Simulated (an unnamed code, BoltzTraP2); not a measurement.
**Cd2SeS: band edges, effective masses and transport**

How do electrons and holes move in Cd2SeS? Find the band edges, their curvature and the transport coefficients against doping.

Calculated with the unnamed code; DFT PBEsol+D3(BJ), scalar-relativistic, plane waves, PAW.

## (1) Starting point

The structure is trigonal, space group P3m1 (No. 156). Conventional cell: a = 4.298 Å, b = 4.298 Å, c = 7.008 Å, α = 90.00°, β = 90.00°, γ = 120.00°. Nearest to Cd lie 1 S at 2.58 Å and 3 Se at 2.66 Å. Cd has 3 S at 2.60 Å and 1 Se at 2.69 Å nearest. Se has 4 Cd at 2.66 to 2.69 Å nearest. Nearest to S lie 4 Cd at 2.58 to 2.60 Å. Farther neighbours and most contacts between anions are not listed.

## (2) A first look on a coarse mesh

A cheap first run: it tells metal from semiconductor and sets the mesh and the occupations of what follows.

input.yaml

```yaml
crystal:
  lattice:
    - [4.297652, 0.0, 0.0]
    - [-2.148826, 3.721876, 0.0]
    - [0.0, 0.0, 7.007873]
  atoms:
    - { symbol: Cd, position: [0.0, 0.0, 0.490227] }
    - { symbol: Cd, position: [0.333333, 0.666667, 0.009644] }
    - { symbol: Se, position: [0.333333, 0.666667, 0.625746] }
    - { symbol: S, position: [0.0, 0.0, 0.122382] }
kpoints:
  mp_grid: { grid: [6, 6, 4] }
hamiltonian:
  xc: pbesol
  dispersion: d3bj
scf:
  occupations: { method: gaussian, width: 0.1 }
output:
  forces: true
  stress: true
  eigenvalues: true
```

Started as:

```bash
$ dft run input.yaml --threads 2 --pin off --max-ram 5120MiB --backend cpu --events-out ev --progress --plain --runs-dir out
```

Numbers of over 12 decimals in the logs are rounded to 6 here.

What it wrote:

```text
Warning: the atoms were moved onto the symmetric positions of the space group found under crystal.symmetry.tolerance 1.0e-5 (fractional; no operation is sought that the atoms, as they stand in a round, miss by more than twice it, and no atom is moved by as much as it), and the run uses the moved positions. Before a round's move an operation carried an atom to 2.15e-6 Å from where it should land, the largest such dist [...]
Engine: dft, x86_64-unknown-linux-gnu
Pseudopotentials: kind: paw
Pseudopotential: Cd, paw, valence charge 20, recommended cutoff 420 eV (normal), Cd.paw
Pseudopotential: Se, paw, valence charge 16, recommended cutoff 420 eV (normal), Se.paw
Pseudopotential: S, paw, valence charge 6, recommended cutoff 420 eV (normal), S.paw
Functional definition: PBEsol
  exchange = pbesol_x
  correlation = pbesol_c
Crystal: 4 atoms, lattice volume = 112.093 Å³
Basis set: ecut = 420 eV, 2189 PW (Γ), exchange–correlation on 60×60×96 points (8 copies of the dense FFT grid, shifted against one another)
Bands: 38, of which v1, the nominal top of the filled ones, is band 31 counted from 1 (30 counted from 0)
Symmetry: 6 space group operations
Space group: P3m1 (ITA 156), of the structure as read, at distance tolerance 4.8e-5 Å
k-points: 24 of 144 (time reversal used)
Non-local potential: Cd, projectors of the file, l = 0: 3, l = 1: 2, l = 2: 2, l = 3: 1
Non-local potential: Se, projectors of the file, l = 0: 2, l = 1: 2, l = 2: 3, l = 3: 1
Non-local potential: S, projectors of the file, l = 0: 2, l = 1: 2, l = 2: 2
PAW form: soft (Blöchl's): semilocal exchange-correlation on the pseudo side does not see the compensation charge
PAW frozen core: Cd, regenerated for the run's functional, and the local potential with it (the file was generated under x = pbe(κ = 0.804, μ = 0.219515), c = pbe(β = 0.066725))
PAW frozen core: Se, regenerated for the run's functional, and the local potential with it (the file was generated under x = pbe(κ = 0.804, μ = 0.219515), c = pbe(β = 0.066725))
PAW frozen core: S, regenerated for the run's functional, and the local potential with it (the file was generated under x = pbe(κ = 0.804, μ = 0.219515), c = pbe(β = 0.066725))
PAW one-centre angular grid: Cd, 590 points (default); XC on 64 Gauss nodes
PAW one-centre angular grid: Se, 590 points (default); XC on 64 Gauss nodes
PAW one-centre angular grid: S, 110 points (default); XC on 64 Gauss nodes
Initial density: superposition of atomic densities (neutral atoms: chi_scale 0, normalization atom), corrected by the library's trained network
Initial wavefunctions: pseudopotential atomic-orbital guess
Functional: x = pbesol(κ = 0.804, μ = 0.123457), c = pbesol(β = 0.046)
SCF iter   1: F=—  HF=-22680.613931 eV  |F-HF|=—  |Δ(HF+E_count)|=         —  Δρ=4.71e-3  dr2=3.35e-2  ethr=1.77e-3  ⟨swp⟩=6.3  Hψ=3489  notcnv=0  defer=1
preconditioner: auto → Resta (q_TF=auto, 2.472 Å⁻¹)  ε∞=4.3  [insulator: Δε(μ)=0.515 eV  Ē_g=11.538 eV  σ=0.100 eV  W_gap=1.00  n_scr=34 (ndim 8)  ℏωp=21.0 eV  f_vac=0.184  D(μ)=0.00/eV (n_scr^D=0)  ε∞_Penn≈4.3]
SCF iter   2: F=—  HF=-22680.605352 eV  |F-HF|=—  |Δ(HF+E_count)|=   8.58e-3  Δρ=1.74e-3  dr2=5.45e-3  ethr=5.41e-5  ⟨swp⟩=2.9  Hψ=1710  notcnv=0  defer=2
SCF iter   3: F=—  HF=-22680.604146 eV  |F-HF|=—  |Δ(HF+E_count)|=   1.21e-3  Δρ=4.90e-4  dr2=3.75e-4  ethr=8.80e-6  ⟨swp⟩=2.0  Hψ=1254  notcnv=0
automatic band count: iteration 3 solves 37 bands in place of 38: the levels show a gap, and the empty bands left out lie too high to hold charge; the band table lists the bands solved (type scf.n_extra_bands for more)
SCF iter   4: F=—  HF=-22680.604241 eV  |F-HF|=—  |Δ(HF+E_count)|=   9.49e-5  Δρ=1.92e-4  dr2=6.34e-5  ethr=6.04e-7  ⟨swp⟩=2.0  Hψ=1289  notcnv=0
SCF iter   5: F=—  HF=-22680.604323 eV  |F-HF|=—  |Δ(HF+E_count)|=   8.16e-5  Δρ=6.48e-5  dr2=8.58e-6  ethr=1.02e-7  ⟨swp⟩=2.0  Hψ=1409  notcnv=0
SCF iter   6: F=—  HF=-22680.604336 eV  |F-HF|=—  |Δ(HF+E_count)|=   1.35e-5  Δρ=2.78e-5  dr2=1.10e-6  ethr=1.38e-8  ⟨swp⟩=2.0  Hψ=1410  notcnv=0
SCF iter   7: F=—  HF=-22680.604338 eV  |F-HF|=—  |Δ(HF+E_count)|=   1.54e-6  Δρ=1.21e-5  dr2=1.66e-7  ethr=1.77e-9  ⟨swp⟩=2.0  Hψ=1479  notcnv=0
SCF iter   8: F=-22680.604338 eV  HF=-22680.604338 eV  |F-HF|=3.63e-8  |Δ(HF+E_count)|=   2.94e-7  Δρ=2.97e-6  dr2=1.36e-8  ethr=1.61e-10  ⟨swp⟩=7.4  Hψ=3623  notcnv=0
SCF 1 converged in 8 iterations: F = -22680.604338 eV  dr2 = 1.36e-8
  greatest PAW one-centre occupation: 1.000 electrons in one spin orbital (limit 2), on the Cd atom at site 0 (counted from 0), in its partial waves of l = 0
SCF converged after 8 iterations
Free energy (F): -22680.604338 eV
Harris-Foulkes:  -22680.604338 eV  (|F-HF|=3.63e-8)
Internal energy: -22680.604338 eV  (E = F + TS)
E sigma→0 (E₀):  -22680.604338 eV
Entropy (-TS):   -0.000000 eV (-0.000 meV/atom)
Fermi energy:    6.682316 eV
--- Per-component energies (eV) ---
  E_band       = -1444.459719
  E_kinetic    = 1232.041588
  E_local      = -10818.579257  (includes V_loc(G=0)·N_el)
  E_nonlocal   = -490.354898
  E_hartree    = 5062.416966
  E_xc         = -548.205039
  E_vxc        = -624.665413  (∫ρ·V_xc dr)
  E_paw        = -10480.548187  (= ΣΔE_a)
  E_vpaw       = -867.738765  (= ΣTr[D̂ρ^β])
  E_aug_tail   = -0.000596  (compensation charges beyond the density's cutoff)
  E_ewald      = -6638.060532
  E_disp       = -1.068702  (pairwise vdW)
  E_core_change = 1.754319  (= ΣΔE_core)
  E_smearing   = -0.000000  (= −TS)
  E_closure    = 0.000000  (closes the sum)
  Σ components = -22680.604338   (vs F -22680.604338, Δ=0.00e0)
--- Forces (eV/Å), atoms counted from 1 ---
  atom   1  Cd     0.00000000    -0.00000000    -0.03366878
  atom   2  Cd     0.00000000     0.00000000     0.02664776
  atom   3  Se     0.00000000     0.00000000    -0.00135663
  atom   4  S      0.00000000    -0.00000000     0.00835315
  max |Σ_I F_I| component: 2.45e-5 eV/Å
--- Stress (GPa, compression-positive) ---
       -4.493425       0.000000       0.000000
        0.000000      -4.493425      -0.000000
        0.000000      -0.000000      -4.492938
  P = ⅓ Tr σ = -4.4933 GPa (-44.933 kbar)
--- Band table (eV; the first three rows and the last of 24) ---
  k-point 0: bands = [... 27 lower, 5.5178, 6.2339, 6.3962, 6.3962, 6.9566, 8.6442, 12.3700, 12.3700, ... 2 higher]
  k-point 1: bands = [... 27 lower, 5.5856, 5.5856, 6.3151, 6.3151, 7.9313, 8.7296, 12.1598, 12.4454, ... 2 higher]
  k-point 2: bands = [... 27 lower, 5.6727, 5.6727, 6.2148, 6.2148, 8.5458, 8.8315, 11.8762, 12.3476, ... 2 higher]
  k-point 23: bands = [... 27 lower, 3.9088, 4.2083, 5.1556, 5.3938, 10.1339, 10.1793, 11.9041, 12.0199, ... 2 higher]
```

It took 1.4 s on 2 threads of AMD EPYC 9R45, shared host; peak memory 0.44 GiB; 2.7 s of CPU time.

This step gave:

```
free energy                         : -22680.6043 eV
pressure                            : -4.493 GPa
energy per atom                     : -5670.1511 eV
volume per atom                     : 28.02 Å³
VBM k                               : 0, 0, 0
CBM k                               : 0, 0, 0
gap on the ground-state mesh        : 0.5604 eV
direct gap on the ground-state mesh : 0.5604 eV
```

The cell starts stretched (-4.5 GPa), and the mesh shows a gap of 0.56 eV.

## (3) Relaxation, k-mesh 9×9×6

Gaps and masses hang on the geometry, which is therefore relaxed at this level first.

input.yaml, the sections that differ from step 2:

```yaml
kpoints:
  mp_grid: { grid: [9, 9, 6] }
scf:
  occupations: { method: gaussian, width: 0.02 }
relax:
  adjacent_minimum: "off"
  f_tol: 0.005
  max_steps: 80
  cell: { stress_tol: 0.05 }
# crystal, hamiltonian, output: as in step 2
```

What it wrote:

```text
[...]
Crystal: 4 atoms, lattice volume = 112.093 Å³
Basis set: ecut = 420 eV, 2189 PW (Γ), exchange–correlation on 60×60×96 points (8 copies of the dense FFT grid, shifted against one another)
Bands: 38, of which v1, the nominal top of the filled ones, is band 31 counted from 1 (30 counted from 0)
Symmetry: 6 space group operations
[...]
k-points: 62 of 486 (time reversal used)
[...]
SCF iter   1: F=—  HF=-22680.618190 eV  |F-HF|=—  |Δ(HF+E_count)|=         —  Δρ=4.77e-3  dr2=3.46e-2  ethr=1.77e-3  ⟨swp⟩=6.5  Hψ=9239  notcnv=0
[...]
SCF iter   8: F=-22680.608280 eV  HF=-22680.608280 eV  |F-HF|=3.70e-8  |Δ(HF+E_count)|=   3.15e-7  Δρ=3.01e-6  dr2=1.40e-8  ethr=1.61e-10  ⟨swp⟩=8.2  Hψ=10211  notcnv=0
SCF 1 converged in 8 iterations: F = -22680.608280 eV  dr2 = 1.40e-8
[...]
relax step   1: F+E_penalty+E_count = -22680.60828024 eV  Δ(F+E_penalty+E_count) = +0.000e0 eV  max|allowed force component| = 3.314e-2 eV/Å  Δτ_max = 0.0000 Å  P = -4.496 GPa  Ω = 112.093 Å³  (8 SCF iters, dr2 threshold 1.00e-7 eV, accepted)
Crystal: 4 atoms, lattice volume = 99.498 Å³
Basis set: ecut = 420 eV, 1943 PW (Γ), exchange–correlation on 60×60×96 points (8 copies of the dense FFT grid, shifted against one another)
[...]
iter 1 solved again at ethr=3.18e-5 eV; its pass at ethr=3.10e-3 eV (dr2=1.97e-2 eV) is discarded
[...]
SCF iter   7: F=-22680.739794 eV  HF=-22680.739794 eV  |F-HF|=8.39e-8  |Δ(HF+E_count)|=   1.44e-6  Δρ=6.47e-6  dr2=4.97e-8  ethr=6.45e-10  ⟨swp⟩=6.0  Hψ=9536  notcnv=0
SCF 2 converged in 7 iterations: F = -22680.739794 eV  dr2 = 4.97e-8
relax step   2: F+E_penalty+E_count = -22680.73979394 eV  Δ(F+E_penalty+E_count) = -1.315e-1 eV  max|allowed force component| = 2.143e-1 eV/Å  Δτ_max = 0.0113 Å  P = +1.859 GPa  Ω = 99.498 Å³  energy of the carried Pulay correction = +1.871e-3 eV  (7 SCF iters, dr2 threshold 4.00e-7 eV, accepted)
Crystal: 4 atoms, lattice volume = 102.802 Å³
Basis set: ecut = 420 eV, 1985 PW (Γ), exchange–correlation on 60×60×96 points (8 copies of the dense FFT grid, shifted against one another)
[...]
SCF iter   6: F=-22680.759106 eV  HF=-22680.759105 eV  |F-HF|=3.59e-7  |Δ(HF+E_count)|=   2.19e-6  Δρ=1.55e-5  dr2=3.83e-7  ethr=6.45e-10  ⟨swp⟩=6.0  Hψ=9861  notcnv=0
SCF 3 converged in 6 iterations: F = -22680.759106 eV  dr2 = 3.83e-7
relax step   3: F+E_penalty+E_count = -22680.75910581 eV  Δ(F+E_penalty+E_count) = -1.931e-2 eV  max|allowed force component| = 3.076e-2 eV/Å  Δτ_max = 0.0250 Å  P = -0.290 GPa  Ω = 102.802 Å³  energy of the carried Pulay correction = +1.359e-3 eV  (6 SCF iters, dr2 threshold 4.00e-7 eV, accepted)
[...]
relax step   4: F+E_penalty+E_count = -22680.75976202 eV  Δ(F+E_penalty+E_count) = -6.562e-4 eV  max|allowed force component| = 6.547e-3 eV/Å  Δτ_max = 0.0043 Å  P = -0.009 GPa  Ω = 102.312 Å³  energy of the carried Pulay correction = +1.434e-3 eV  (5 SCF iters, dr2 threshold 2.26e-7 eV, accepted)
[...]
relax step   5: F+E_penalty+E_count = -22680.75976744 eV  Δ(F+E_penalty+E_count) = -5.418e-6 eV  max|allowed force component| = 4.855e-4 eV/Å  Δτ_max = 0.0006 Å  P = -0.000 GPa  Ω = 102.300 Å³  energy of the carried Pulay correction = +1.435e-3 eV  (5 SCF iters, dr2 threshold 2.68e-9 eV, accepted)
[...]
SCF iter   6: F=-22680.758225 eV  HF=-22680.758225 eV  |F-HF|=0.00e0  |Δ(HF+E_count)|=  3.64e-11  Δρ=9.23e-8  dr2=9.55e-12  ethr=1.00e-12  ⟨swp⟩=4.2  Hψ=7884  notcnv=0
SCF 6 converged in 6 iterations: F = -22680.758225 eV  dr2 = 9.55e-12
relax step   6: F+E_penalty+E_count = -22680.75822522 eV  Δ(F+E_penalty+E_count) = +1.542e-3 eV  max|allowed force component| = 4.942e-4 eV/Å  Δτ_max = 0.0000 Å  P = +0.000 GPa  Ω = 102.300 Å³  stress off target by 2.49e-4 GPa  SCF on the basis re-selected at this cell (its energy is not comparable with the rows above)  (6 SCF iters)
basis re-selected at this cell: Δ(F+E_penalty+E_count) = +1.542e-3 eV, ΔP = +0.001 GPa vs the last step (what re-selecting the basis moved, of the pressure what is left beyond the Pulay correction that the steps carried, after the strain that the cell walked since its last selection, with what the two solves' SCF thresholds leave and, on support functions, any second-order correction that the steps lacked; it is no m [...]
SCF converged after 6 iterations
Free energy (F): -22680.758225 eV
[...]
Internal energy: -22680.758225 eV  (E = F + TS)
E sigma→0 (E₀):  -22680.758225 eV
Fermi energy:    8.065446 eV
[...]
--- Forces (eV/Å), atoms counted from 1 ---
  atom   1  Cd     0.00000000    -0.00000000     0.00027367
  atom   2  Cd     0.00000000     0.00000000     0.00041845
  atom   3  Se     0.00000000     0.00000000    -0.00019809
  atom   4  S      0.00000000    -0.00000000    -0.00049420
  max |Σ_I F_I| component: 1.74e-7 eV/Å
--- Stress (GPa, compression-positive) ---
        0.000187       0.000000       0.000000
        0.000000       0.000187      -0.000000
        0.000000      -0.000000       0.000249
  P = ⅓ Tr σ = 0.0002 GPa (0.002 kbar)
--- Band table (eV; the first three rows and the last of 62) ---
  k-point 0: bands = [... 27 lower, 6.6683, 7.4898, 7.7026, 7.7026, 8.4279, 10.0684, 13.6544, 13.6544, ... 3 higher]
  k-point 1: bands = [... 27 lower, 6.7061, 6.8409, 7.6560, 7.6560, 9.0175, 10.1165, 13.6684, 13.6856, ... 3 higher]
  k-point 2: bands = [... 27 lower, 6.7949, 6.7949, 7.5496, 7.5496, 9.7147, 10.2446, 13.2866, 13.7935, ... 3 higher]
  k-point 61: bands = [... 27 lower, 4.7515, 5.1620, 6.2135, 6.5104, 11.5811, 11.5993, 13.1335, 13.4725, ... 3 higher]
--- Relaxed structure (5 steps of the walk, 5 accepted, 1 SCFs on fresh bases) ---
  F+E_penalty+E_count = -22680.75822522 eV   max|allowed force component| = 4.942e-4 eV/Å   (the final SCF, on the basis selected at the relaxed cell)
  cell:  # Å, volume = 102.3002 Å³
    - [4.164999, 0.0, 0]
    - [-2.082500, 3.606995, 0]
    - [0, 0, 6.809514]
  atoms:
    - { symbol: Cd, position: [1.8503725900345806e-17, -2.7755575615628907e-17, 0.488234] }
    - { symbol: Cd, position: [0.333333, 0.666667, 0.010944] }
    - { symbol: Se, position: [0.333333, 0.666667, 0.627470] }
    - { symbol: S, position: [1.850372590034581e-17, -2.7755575615628904e-17, 0.121351] }
```

The job ended after 20 s (2 threads; peak memory 0.59 GiB; 40 s of CPU time).

Step by step:

```tsv
step	energy less that of the first step (eV)	largest force component (eV/Å)	pressure (GPa)	volume (Å³)
1	0.0000	0.0331	-4.50	112.09
2	-0.1315	0.2143	1.86	99.50
3	-0.1508	0.0308	-0.29	102.80
4	-0.1515	0.0065	-0.01	102.31
5	-0.1515	0.0005	0.00	102.30
6*	-0.1499	0.0005	0.00	102.30
```

Relaxation steps marked * repeat the geometry before them on a plane-wave basis chosen anew for their cell, so energy and pressure can jump there.

Forces are held to the 6 operations that the run works with; a distortion that breaks them can't arise in this run.

```tsv
conventional cell, symmetrised	before	after	change
a (Å)	4.298	4.165	-3.1 %
b (Å)	4.298	4.165	-3.1 %
c (Å)	7.008	6.810	-2.8 %
volume (Å³/atom)	28.02	25.58	-8.7 %
```

The atoms that moved most (Å, as changes of fractional coordinates times the final cell):

```tsv
atom	dx	dy	dz	length
Cd1	0.000	0.000	-0.014	0.014
Se3	0.000	0.000	0.012	0.012
Cd2	0.000	0.000	0.009	0.009
S4	0.000	0.000	-0.007	0.007
```

Final coordinates:

```xyz
4
Lattice="4.1650 0.0000 0.0000 -2.0825 3.6070 0.0000 0.0000 0.0000 6.8095" Properties=species:S:1:pos:R:3 pbc="T T T"
Cd    0.0000    0.0000    3.3246
Cd    0.0000    2.4047    0.0745
Se    0.0000    2.4047    4.2728
S     0.0000    0.0000    0.8263
```

Numbers from this step:

```yaml
free_energy: -22680.7582 eV
pressure: 2.08e-4 GPa
energy_per_atom: -5670.1896 eV
volume_per_atom: 25.58 Å³
gap_on_the_ground_state_mesh: 0.7253 eV
direct_gap_on_the_ground_state_mesh: 0.7253 eV
```

The relaxation ends with a largest force component of 4.9e-4 eV/Å and a pressure of 0.00 GPa.

## (4) Relaxation, k-mesh 9×9×4

This relaxation starts from the cell in which the run before ended, with a plane-wave basis chosen for that cell.

input.yaml, the sections that differ from step 3:

```yaml
crystal:
  lattice:
    - [4.1649993141, 0.0, 0.0]
    - [-2.082499657, 3.6069952127, 0.0]
    - [0.0, 0.0, 6.8095140814]
  atoms:
    - { symbol: Cd, position: [0.0, 0.0, 0.4882339107] }
    - { symbol: Cd, position: [0.3333333333, 0.6666666667, 0.010944109] }
    - { symbol: Se, position: [0.3333333333, 0.6666666667, 0.6274700688] }
    - { symbol: S, position: [0.0, 0.0, 0.1213509115] }
kpoints:
  mp_grid: { grid: [9, 9, 4] }
# hamiltonian, scf, output, relax: as in step 3
```

What it wrote:

```text
[...]
Crystal: 4 atoms, lattice volume = 102.300 Å³
Basis set: ecut = 420 eV, 1985 PW (Γ), exchange–correlation on 60×60×96 points (8 copies of the dense FFT grid, shifted against one another)
Bands: 38, of which v1, the nominal top of the filled ones, is band 31 counted from 1 (30 counted from 0)
Symmetry: 6 space group operations
[...]
k-points: 43 of 324 (time reversal used)
[...]
cell:  # Å, volume = 102.3002 Å³
    - [4.164999, -2.8867437496703582e-11, 0.0]
    - [-2.082500, 3.606995, 0.0]
    - [0.0, 0.0, 6.8095140814]
  atoms:
    - { symbol: Cd, position: [0, -2.775557561562891e-17, 0.488234] }
    - { symbol: Cd, position: [0.333333, 0.666667, 0.010944] }
    - { symbol: Se, position: [0.333333, 0.666667, 0.627470] }
    - { symbol: S, position: [0, -2.775557561562891e-17, 0.121351] }
[key lines of the parts left out:]
SCF converged after 5 iterations
Free energy (F): -22680.757959 eV
Fermi energy:    8.065509 eV
P = ⅓ Tr σ = -0.0007 GPa (-0.007 kbar)
```

It took 4.5 s on 2 threads; peak memory 0.53 GiB.

Little changed from the start: no atom moved by 0.005 Å and no cell edge by 0.1 %.

This step gave:

```yaml
free_energy: -22680.7580 eV
pressure: -7.40e-4 GPa
energy_per_atom: -5670.1895 eV
```

[end of part 1 of 3]

[Launcher and loader lines and one remark on files are left out of these logs.]

[Logs are printed without paths, hosts, clocks, repeated set-up lines and the standing remarks that a program may print on its own settings, such as how far it seeks lower states.]

[Hosts, paths, dates, database ids (printed as entryN), source tags and the programs' standing remarks are cut or masked in the printed files.]
